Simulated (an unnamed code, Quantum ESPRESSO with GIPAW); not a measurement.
# Reading a 19F spectrum of BaYF5

A crystal of composition BaYF5 (one database entry, not always the ambient form) has the 19F spectrum and parameters below, calculated by GIPAW (PBEsol; shifts against CFCl3, scatter of the reference line 7 ppm; spans on the shift scale).

Simulated spectrum: 19F MAS at 62.5 kHz, 16.4 T (657.3 MHz), lines broadened by 2 ppm; rigid lattice, with dipolar and J couplings left out. Its lines over 1.5 % of the strongest:

```csv
δ (ppm),area
-37.9,0.22
-47.7,1.00
-133.0,0.02
```

```csv
line,δ_iso (ppm),relative area,span (ppm),skew
A,-37.9,1,138.9,-1.00
B,-47.7,4,58.4,0.04
```

**Question.** What do these values say of the surroundings and site symmetry of F?

A: skew ±1 point to an axis of order three or more. The areas settle A and B, whose multiplicities are unique. F(1) lies on an axis of order three or more, which demands an axial or isotropic tensor. The structure behind these values (space group P4/mmm; other structures could give like values):

```csv
line,surroundings,neighbours,bonds (Å),site symmetry
A,bound to Ba4,4,2.762,4/mmm
B,bound to Y2Ba2,4,2.32 to 2.90,2mm
```

Measured cost of this study's runs, whether or not they are used above (PBEsol, BaYF5, 7 atoms, k-mesh 4×4×2, cutoff 55 Ry), all on 4 MPI ranks of Arm Neoverse V2, shared host:

| program | run | wall time |
| --- | --- | --- |
| Quantum ESPRESSO's pw.x | SCF | 13 s |
| Quantum ESPRESSO's gipaw.x | NMR shieldings | 43 s |

Each time is that of one step. Some steps read the files of earlier runs, which need not all be listed here.

[Banner, clock, file and message-heading lines were taken out of the pw.x and gipaw.x logs.]

[Logs are printed without paths, hosts, clocks, repeated set-up lines and the standing remarks that a program may print on its own settings, such as how far it seeks lower states.]

[Hosts, paths, dates, database ids (printed as entryN), source tags and the programs' standing remarks are cut or masked in the printed files.]

[This study's Quantum ESPRESSO runs used a patched development version (8.0dev).]
